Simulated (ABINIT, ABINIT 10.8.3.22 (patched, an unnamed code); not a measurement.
## CaO (Fm-3m): changed settings of a GW run in ABINIT

A base run on CaO (Fm-3m), then changed inputs.

Calculated with ABINIT 10.8.3.22 (patched build); PBE and many-body steps on it, plane waves.

### Step 1. Set-up

The structure is cubic, space group Fm-3m (No. 225). The conventional cell has a = 4.807 Å, b = 4.807 Å, c = 4.807 Å, α = 90.00°, β = 90.00°, γ = 90.00°. Nearest to Ca lie 6 O at 2.40 Å. Nearest to O lie 6 Ca at 2.40 Å. Farther neighbours and most contacts between anions are not listed.

The cell and positions are those that the Materials Project relaxed with its own functionals (PBE, PBE+U or r2SCAN), kept fixed.

### Step 2. Screening, 4×4×4 mesh, 41 bands, screening to 141.5 eV

This step: ABINIT 10.8.3.22 (patched build); RPA screening on PBE, plane waves, norm-conserving pseudopotentials.

The RPA dielectric matrix is built and inverted for each q.

Contents of run.abi:

```
acell 3*1.0 Angstrom
rprim 
  -0.000000000000 2.403555696000 2.403555696000
  2.403555696000 -0.000000000000 2.403555696000
  2.403555696000 2.403555696000 -0.000000000000
ntypat 2
znucl 20 8
natom 2
typat 1 2
xred 
  0.000000000000 0.000000000000 0.000000000000
  0.500000000000 0.500000000000 0.500000000000
pp_dirpath "pseudos"
pseudos "Ca.upf, O.upf"
ecut 36
ngkpt 4 4 4
nshiftk 1
shiftk 0 0 0
kptopt 1
chksymbreak 0
istwfk *1
occopt 1
irdwfk 1
optdriver 3
nband 41
ecuteps 5.2
inclvkb 2
awtr 1
symchi 1
indata_prefix "in"
outdata_prefix "out"
tmpdata_prefix "tmp"
```

Command:

```
$ abinit run.abi > log
```

The program printed:

```text
.Version 10.8.3.22 of ABINIT. v10.8.2 released Aug 2026.

 Symmetries : space group Fm -3 m (#225); Bravais cF (face-center cubic)
[... echo of the input left out ...]
== DATASET  1 ==================================================================
-   mpi_nproc: 1, omp_nthreads: -1 (-1 if OMP is not activated)

--- !DatasetInfo
iteration_state: {dtset: 1, }
dimensions: {natom: 2, nkpt: 8, mband: 41, nsppol: 1, nspinor: 1, nspden: 1, mpw: 1964, }
cutoff_energies: {ecut:  36.0, pawecutdg:  -1.0, }
electrons: {nelect:   1.60000000E+01, charge:   0.00000000E+00, occopt:   1.00000000E+00, tsmear:   1.00000000E-02, }

 SCREENING: Calculation of the susceptibility and dielectric matrices

 Based on a program developped by R.W. Godby, V. Olevano, G. Onida, and L. Reining.
 Incorporated in ABINIT by V. Olevano, G.-M. Rignanese, and M. Torrent.
.Using double precision arithmetic ; gwpc =  8

[... cell and pseudopotentials left out ...]
--------------------------------------------------------------------------------

 ==== K-mesh for the wavefunctions ====
 Number of points in the irreducible wedge :     8
[... list of points left out ...]
 Together with 48 symmetry operations and time-reversal symmetry
 yields    64 points in the full Brillouin Zone.

 ==== Q-mesh for the screening function ====
 Number of points in the irreducible wedge :     8
[... list of points left out ...]
 Together with 48 symmetry operations and time-reversal symmetry
 yields    64 points in the full Brillouin Zone.

 setmesh: FFT mesh size selected  =    24x   24x   24
          total number of points  =        13824

 vcoul_init : cutoff-mode = AUXILIARY_FUNCTION
 q-points for optical limit:   1
     1)      0.000010    0.000020    0.000030

- screening: taking advantage of time-reversal symmetry
- Maximum band index for partially occupied states nbvw = 8
- Remaining bands to be divided among processors   nbcw = 33
- Number of bands treated by each node ~33

 Number of electrons calculated from density =   16.0000; Expected =   16.0000
 average of density, n =  0.085375
 r_s =    1.4088
 omega_plasma =   28.1852 [eV]

 calculating chi0 at frequencies [eV] :
  1    0.000000E+00    0.000000E+00
  2    0.000000E+00    2.818519E+01

--------------------------------------------------------------------------------
  q-point number  1        q = ( 0.000000, 0.000000, 0.000000) [r.l.u.]
--------------------------------------------------------------------------------
[... chi0 elements left out ...]
 For q-point:  0.000010 0.000020 0.000030
  dielectric constant =   3.6766
  dielectric constant without local fields =   4.0276

  Average fulfillment of the sum rule on Im[epsilon] for q-point    1 :     47.75  [%]
[... wings left out ...]
  q-point number  2        q = ( 0.250000, 0.000000, 0.000000) [r.l.u.]
--------------------------------------------------------------------------------
[... chi0 elements left out ...]
  Average fulfillment of the sum rule on Im[epsilon] for q-point    2 :     66.02  [%]

 [... 6 further q-points ...]
```

Elapsed: 12 s, on 1 MPI rank of Arm Neoverse V1, shared host; peak memory 0.14 GiB.

Numbers from this step:

- ε∞ with local fields, on this mesh, along the program's q direction: 3.677
- the same without local fields: 4.028
- plasma frequency: 28.19 eV
- plane waves in the screening matrix: 113

Local fields lower ε∞ by 9 %. On a Γ-centred mesh this coarse the value itself is usually too large, while a short band sum pulls it down.

### Step 3. Base

The self-energy is evaluated for the states that the input lists, and the levels follow from it, in one-shot runs by the linearised quasiparticle equation.

This step: G0W0 on PBE, plane waves, norm-conserving pseudopotentials.

run.abi: that of step 2 with these lines changed.

```diff
@@ -23,8 +23,17 @@
 irdwfk 1
-optdriver 3
+optdriver 4
 nband 41
+gwcalctyp 0
+ecutsigx 36
+symsigma 1
+nkptgw 2
+kptgw 
+  0.0000000000 0.0000000000 0.0000000000
+  0.5000000000 0.5000000000 0.0000000000
+bdgw 
+  6 12
+  7 10
 ecuteps 5.2
-inclvkb 2
-awtr 1
-symchi 1
+irdscr 1
+ppmodel 1
 indata_prefix "in"
```

Command:

```
$ abinit run.abi > log
```

The program printed:

```text
.Version 10.8.3.22 of ABINIT. v10.8.2 released Aug 2026.

 Symmetries : space group Fm -3 m (#225); Bravais cF (face-center cubic)
[... echo of the input left out ...]
== DATASET  1 ==================================================================
-   mpi_nproc: 1, omp_nthreads: -1 (-1 if OMP is not activated)

--- !DatasetInfo
iteration_state: {dtset: 1, }
dimensions: {natom: 2, nkpt: 8, mband: 41, nsppol: 1, nspinor: 1, nspden: 1, mpw: 1964, }
cutoff_energies: {ecut:  36.0, pawecutdg:  -1.0, }
electrons: {nelect:   1.60000000E+01, charge:   0.00000000E+00, occopt:   1.00000000E+00, tsmear:   1.00000000E-02, }

 SIGMA: Calculation of the GW corrections

 Based on a program developped by R.W. Godby, V. Olevano, G. Onida, and L. Reining.
 Incorporated in ABINIT by V. Olevano, G.-M. Rignanese, and M. Torrent.
.Using double precision arithmetic ; gwpc =  8

[... cell and pseudopotentials left out ...]
--------------------------------------------------------------------------------

 ==== K-mesh for the wavefunctions ====
 Number of points in the irreducible wedge :     8
[... list of points left out ...]
 Together with 48 symmetry operations and time-reversal symmetry
 yields    64 points in the full Brillouin Zone.

 ==== Q-mesh for screening function ====
 Number of points in the irreducible wedge :     8
[... list of points left out ...]
 Together with 48 symmetry operations and time-reversal symmetry
 yields    64 points in the full Brillouin Zone.

 vcoul_init : cutoff-mode = AUXILIARY_FUNCTION
 q-points for optical limit:   1
     1)      0.000010    0.000020    0.000030
 setmesh: FFT mesh size selected  =    36x   36x   36
          total number of points  =        46656

 Number of electrons calculated from density =   16.0000; Expected =   16.0000
 average of density, n =  0.085375
 r_s =    1.4088
 omega_plasma =   28.1852 [eV]

 === KS Band Gaps ===
  >>>> For spin  1
   Minimum direct gap =   4.0354 [eV], located at k-point      :   0.5000  0.5000  0.0000
   Fundamental gap    =   3.6617 [eV], Top of valence bands at :   0.0000  0.0000  0.0000
                                       Bottom of conduction at :   0.5000  0.5000  0.0000
 SIGMA fundamental parameters:
 PLASMON POLE MODEL  1
 number of plane-waves for SigmaX                 1917
 number of plane-waves for SigmaC and W            113
 number of plane-waves for wavefunctions          1917
 number of bands                                    41
 number of independent spin polarizations            1
 number of spinorial components                      1
 number of k-points in IBZ                           8
 number of q-points in IBZ                           8
 number of symmetry operations                      48
 number of k-points in BZ                           64
 number of q-points in BZ                           64
 number of frequencies for dSigma/dE                 9
 frequency step for dSigma/dE [eV]                0.25
 number of omega for Sigma on real axis              0
 max omega for Sigma on real axis  [eV]           0.00
 zcut for avoiding poles [eV]                     0.10

 EPSILON^-1 parameters (SCR file):
 dimension of the eps^-1 matrix on file            113
 dimension of the eps^-1 matrix used               113
 number of plane-waves for wavefunctions          1917
 number of bands                                    41
 number of q-points in IBZ                           8
 number of frequencies                               2
 number of real frequencies                          1
 number of imag frequencies                          1

 matrix elements of self-energy operator (all in [eV])

 Perturbative Calculation

--- !SelfEnergy_ee
iteration_state: {dtset: 1, }
kpoint     : [   0.000,    0.000,    0.000, ]
spin       : 1
KS_gap     :    4.745
QP_gap     :    6.045
Delta_QP_KS:    1.300
data: !SigmaeeData |
     Band     E0 <VxcDFT>   SigX SigC(E0)      Z dSigC/dE  Sig(E)    E-E0       E
        6   5.095 -19.399 -24.614   4.570   0.789  -0.268 -19.908  -0.510   4.585
        7   5.095 -19.399 -24.614   4.570   0.789  -0.268 -19.908  -0.510   4.585
        8   5.095 -19.399 -24.614   4.570   0.789  -0.268 -19.908  -0.510   4.585
        9   9.840 -10.909  -6.359  -3.617   0.847  -0.181 -10.119   0.791  10.631
       10  11.332 -13.905  -6.986  -4.162   0.844  -0.184 -11.577   2.328  13.660
       11  11.332 -13.905  -6.986  -4.162   0.844  -0.184 -11.577   2.328  13.660
       12  11.332 -13.905  -6.986  -4.162   0.844  -0.184 -11.577   2.328  13.660

--- !SelfEnergy_ee
iteration_state: {dtset: 1, }
kpoint     : [   0.500,    0.500,    0.000, ]
spin       : 1
KS_gap     :    4.035
QP_gap     :    6.218
Delta_QP_KS:    2.183
data: !SigmaeeData |
     Band     E0 <VxcDFT>   SigX SigC(E0)      Z dSigC/dE  Sig(E)    E-E0       E
        7   4.721 -18.930 -24.281   4.544   0.790  -0.266 -19.567  -0.637   4.084
        8   4.721 -18.930 -24.281   4.544   0.790  -0.266 -19.567  -0.637   4.084
        9   8.757 -11.435  -5.853  -3.767   0.852  -0.174  -9.889   1.546  10.303
       10  13.145 -16.134  -8.827  -4.153   0.834  -0.199 -13.503   2.631  15.776

== END DATASET(S) ==============================================================
================================================================================

 -outvars: echo values of variables after computation  --------
           etotal      0.0000000000E+00
            nband          41
             nkpt           8
          spgroup         225
 [... the other variables as echoed above ...]

 Calculation completed.
```

It took 5.8 s on 1 MPI rank; peak memory 0.15 GiB.

Numbers from this step:

* G0W0 gap on the points computed: 5.718 eV
* starting gap on the mesh: 3.662 eV
* k of the valence top: 0, 0, 0
* k of the conduction bottom: 0.5, 0.5, 0
* Z at the valence top: 0.789
* Z at the conduction bottom: 0.852
* least direct G0W0 gap on the computed points: 6.046 eV

The gap on the mesh goes from 3.66 eV to 5.72 eV, a correction of +2.06 eV.

### Step 4. Exchange cutoff

run.abi: that of step 3 with these lines changed.

```diff
@@ -26,3 +26,3 @@
 gwcalctyp 0
-ecutsigx 36
+ecutsigx 5.4
 symsigma 1
```

Command:

```
$ abinit run.abi > log
```

The program printed:

```text
.Version 10.8.3.22 of ABINIT. v10.8.2 released Aug 2026.

 Symmetries : space group Fm -3 m (#225); Bravais cF (face-center cubic)
[... echo of the input left out ...]
== DATASET  1 ==================================================================
-   mpi_nproc: 1, omp_nthreads: -1 (-1 if OMP is not activated)

--- !DatasetInfo
iteration_state: {dtset: 1, }
dimensions: {natom: 2, nkpt: 8, mband: 41, nsppol: 1, nspinor: 1, nspden: 1, mpw: 1964, }
cutoff_energies: {ecut:  36.0, pawecutdg:  -1.0, }
electrons: {nelect:   1.60000000E+01, charge:   0.00000000E+00, occopt:   1.00000000E+00, tsmear:   1.00000000E-02, }

 SIGMA: Calculation of the GW corrections

 Based on a program developped by R.W. Godby, V. Olevano, G. Onida, and L. Reining.
 Incorporated in ABINIT by V. Olevano, G.-M. Rignanese, and M. Torrent.
.Using double precision arithmetic ; gwpc =  8

[... cell and pseudopotentials left out ...]
--------------------------------------------------------------------------------

 ==== K-mesh for the wavefunctions ====
 Number of points in the irreducible wedge :     8
[... list of points left out ...]
 Together with 48 symmetry operations and time-reversal symmetry
 yields    64 points in the full Brillouin Zone.

 ==== Q-mesh for screening function ====
 Number of points in the irreducible wedge :     8
[... list of points left out ...]
 Together with 48 symmetry operations and time-reversal symmetry
 yields    64 points in the full Brillouin Zone.

 vcoul_init : cutoff-mode = AUXILIARY_FUNCTION
 q-points for optical limit:   1
     1)      0.000010    0.000020    0.000030
 setmesh: FFT mesh size selected  =    24x   24x   24
          total number of points  =        13824

 Number of electrons calculated from density =   16.0000; Expected =   16.0000
[...]
number of omega for Sigma on real axis              0
 max omega for Sigma on real axis  [eV]           0.00
 zcut for avoiding poles [eV]                     0.10

 EPSILON^-1 parameters (SCR file):
 dimension of the eps^-1 matrix on file            113
 dimension of the eps^-1 matrix used               113
 number of plane-waves for wavefunctions          1917
 number of bands                                    41
 number of q-points in IBZ                           8
 number of frequencies                               2
 number of real frequencies                          1
 number of imag frequencies                          1

 matrix elements of self-energy operator (all in [eV])

 Perturbative Calculation

--- !SelfEnergy_ee
iteration_state: {dtset: 1, }
kpoint     : [   0.000,    0.000,    0.000, ]
spin       : 1
KS_gap     :    4.745
QP_gap     :    5.350
Delta_QP_KS:    0.606
data: !SigmaeeData |
     Band     E0 <VxcDFT>   SigX SigC(E0)      Z dSigC/dE  Sig(E)    E-E0       E
        6   5.095 -19.399 -23.212   4.570   0.789  -0.268 -18.802   0.596   5.692
        7   5.095 -19.399 -23.212   4.570   0.789  -0.268 -18.802   0.596   5.692
        8   5.095 -19.399 -23.212   4.570   0.789  -0.268 -18.802   0.596   5.692
[...]
--- !SelfEnergy_ee
iteration_state: {dtset: 1, }
kpoint     : [   0.500,    0.500,    0.000, ]
spin       : 1
KS_gap     :    4.035
QP_gap     :    5.584
Delta_QP_KS:    1.548
data: !SigmaeeData |
     Band     E0 <VxcDFT>   SigX SigC(E0)      Z dSigC/dE  Sig(E)    E-E0       E
[...]
9   8.757 -11.435  -5.359  -3.767   0.852  -0.174  -9.469   1.966  10.723
       10  13.145 -16.134  -7.697  -4.153   0.834  -0.199 -12.561   3.573  16.718

== END DATASET(S) ==============================================================
================================================================================

 -outvars: echo values of variables after computation  --------
           etotal      0.0000000000E+00
            nband          41
             nkpt           8
          spgroup         225
 [... the other variables as echoed above ...]

 Calculation completed.
```

Elapsed: 5.3 s, on 1 MPI rank; peak memory 0.15 GiB.

This step gave:

* G0W0 gap on the points computed: 5.031 eV
* starting gap on the mesh: 3.662 eV
* k of the valence top: 0, 0, 0
* k of the conduction bottom: 0.5, 0.5, 0
* Z at the valence top: 0.789
* Z at the conduction bottom: 0.852
* least direct G0W0 gap on the computed points: 5.35 eV

### Step 5. Screening cutoff above the file's

run.abi: that of step 4 with these lines changed.

```diff
@@ -26,3 +26,3 @@
 gwcalctyp 0
-ecutsigx 5.4
+ecutsigx 36
 symsigma 1
@@ -35,3 +35,3 @@
   7 10
-ecuteps 5.2
+ecuteps 20.8
 irdscr 1
```

Command:

```
$ abinit run.abi > log
```

The program printed:

```text
.Version 10.8.3.22 of ABINIT. v10.8.2 released Aug 2026.

 Symmetries : space group Fm -3 m (#225); Bravais cF (face-center cubic)
[... echo of the input left out ...]
== DATASET  1 ==================================================================
-   mpi_nproc: 1, omp_nthreads: -1 (-1 if OMP is not activated)

--- !DatasetInfo
iteration_state: {dtset: 1, }
dimensions: {natom: 2, nkpt: 8, mband: 41, nsppol: 1, nspinor: 1, nspden: 1, mpw: 1964, }
cutoff_energies: {ecut:  36.0, pawecutdg:  -1.0, }
electrons: {nelect:   1.60000000E+01, charge:   0.00000000E+00, occopt:   1.00000000E+00, tsmear:   1.00000000E-02, }

 SIGMA: Calculation of the GW corrections

 Based on a program developped by R.W. Godby, V. Olevano, G. Onida, and L. Reining.
 Incorporated in ABINIT by V. Olevano, G.-M. Rignanese, and M. Torrent.
.Using double precision arithmetic ; gwpc =  8

[... cell and pseudopotentials left out ...]
--------------------------------------------------------------------------------

 ==== K-mesh for the wavefunctions ====
 Number of points in the irreducible wedge :     8
[... list of points left out ...]
 Together with 48 symmetry operations and time-reversal symmetry
 yields    64 points in the full Brillouin Zone.

 ==== Q-mesh for screening function ====
 Number of points in the irreducible wedge :     8
[... list of points left out ...]
 Together with 48 symmetry operations and time-reversal symmetry
 yields    64 points in the full Brillouin Zone.

 vcoul_init : cutoff-mode = AUXILIARY_FUNCTION
 q-points for optical limit:   1
     1)      0.000010    0.000020    0.000030
 setmesh: FFT mesh size selected  =    36x   36x   36
          total number of points  =        46656

 Number of electrons calculated from density =   16.0000; Expected =   16.0000
[...]
number of omega for Sigma on real axis              0
 max omega for Sigma on real axis  [eV]           0.00
 zcut for avoiding poles [eV]                     0.10

 EPSILON^-1 parameters (SCR file):
 dimension of the eps^-1 matrix on file            113
 dimension of the eps^-1 matrix used               113
 number of plane-waves for wavefunctions          1917
 number of bands                                    41
 number of q-points in IBZ                           8
 number of frequencies                               2
 number of real frequencies                          1
 number of imag frequencies                          1

 matrix elements of self-energy operator (all in [eV])

 Perturbative Calculation

--- !SelfEnergy_ee
iteration_state: {dtset: 1, }
kpoint     : [   0.000,    0.000,    0.000, ]
spin       : 1
KS_gap     :    4.745
QP_gap     :    6.045
Delta_QP_KS:    1.300
data: !SigmaeeData |
     Band     E0 <VxcDFT>   SigX SigC(E0)      Z dSigC/dE  Sig(E)    E-E0       E
        6   5.095 -19.399 -24.614   4.570   0.789  -0.268 -19.908  -0.510   4.585
        7   5.095 -19.399 -24.614   4.570   0.789  -0.268 -19.908  -0.510   4.585
        8   5.095 -19.399 -24.614   4.570   0.789  -0.268 -19.908  -0.510   4.585
[...]
--- !SelfEnergy_ee
iteration_state: {dtset: 1, }
kpoint     : [   0.500,    0.500,    0.000, ]
spin       : 1
KS_gap     :    4.035
QP_gap     :    6.218
Delta_QP_KS:    2.183
data: !SigmaeeData |
     Band     E0 <VxcDFT>   SigX SigC(E0)      Z dSigC/dE  Sig(E)    E-E0       E
[...]
9   8.757 -11.435  -5.853  -3.767   0.852  -0.174  -9.889   1.546  10.303
       10  13.145 -16.134  -8.827  -4.153   0.834  -0.199 -13.503   2.631  15.776

== END DATASET(S) ==============================================================
================================================================================

 -outvars: echo values of variables after computation  --------
           etotal      0.0000000000E+00
            nband          41
             nkpt           8
          spgroup         225
 [... the other variables as echoed above ...]

 Calculation completed.
```

Elapsed: 5.8 s, on 1 MPI rank; peak memory 0.15 GiB.

The run ended normally, though the input holds a fault or crude settings.

The fault put into this input: screening cutoff above the file's. It printed a gap of 5.72 eV, the value of the sound run: the program fell back on what its files hold, so an unchanged gap is no proof of convergence.

### Step 6. Side by side

Times are wall times on 1 MPI rank of Arm Neoverse V1, shared host, good to a factor of about two. A run's time includes the screening step that it read.

| run | mesh | bands | screening cutoff (eV) | DFT gap (eV) | gap on the mesh (eV) | direct (eV) | ε∞ used | time |
| --- | --- | --- | --- | --- | --- | --- | --- | --- |
| base | 4×4×4 | 41 | 141.5 | 3.662 | 5.718 | 6.046 | 3.68 | 18 s |
| exchange cutoff | 4×4×4 | 41 | 141.5 | 3.662 | 5.031 | 5.350 | 3.68 | 18 s |

### Step 7. Results

```
base            : 5.718 eV
exchange cutoff : 5.031 eV
known limits    : not at the basis limit; coarse k mesh
```

Exchange cutoff: −0.687 eV against base (keys changed: ecutsigx). Bands and cutoff are finite, so the gap is not at the basis limit. The miss can reach some tenths of an eV and take either sign; the mesh is an error of its own. In the G0W0 runs levels were corrected at 2 k points alone, so a gap called «on the mesh» is the least over those, and an edge elsewhere would be missed. The 4×4×4 mesh is coarse for this cell, which bears on the long-range parts of exchange and screening.

[Paths, hosts, dates, memory and timing lines, banners, echoed tables and standing remarks are left out of the program output.]

[Logs are printed without paths, hosts, clocks, repeated set-up lines and the standing remarks that a program may print on its own settings, such as how far it seeks lower states.]

[Runs of the session that timed out or met a known fault of the program may be left out.]

[Hosts, paths, dates, database ids (printed as entryN), source tags and the programs' standing remarks are cut or masked in the printed files.]

[G0W0 gaps are taken among the corrected bands and points alone; a level outside them can change the order at an edge.]

[Where the unnamed code stands beside ABINIT at settings called matched, ABINIT's density can come from a denser mesh and the files from another edition; pairs whose starting gaps differed by over 0.03 eV were left out, so agreement reads better than it is.]
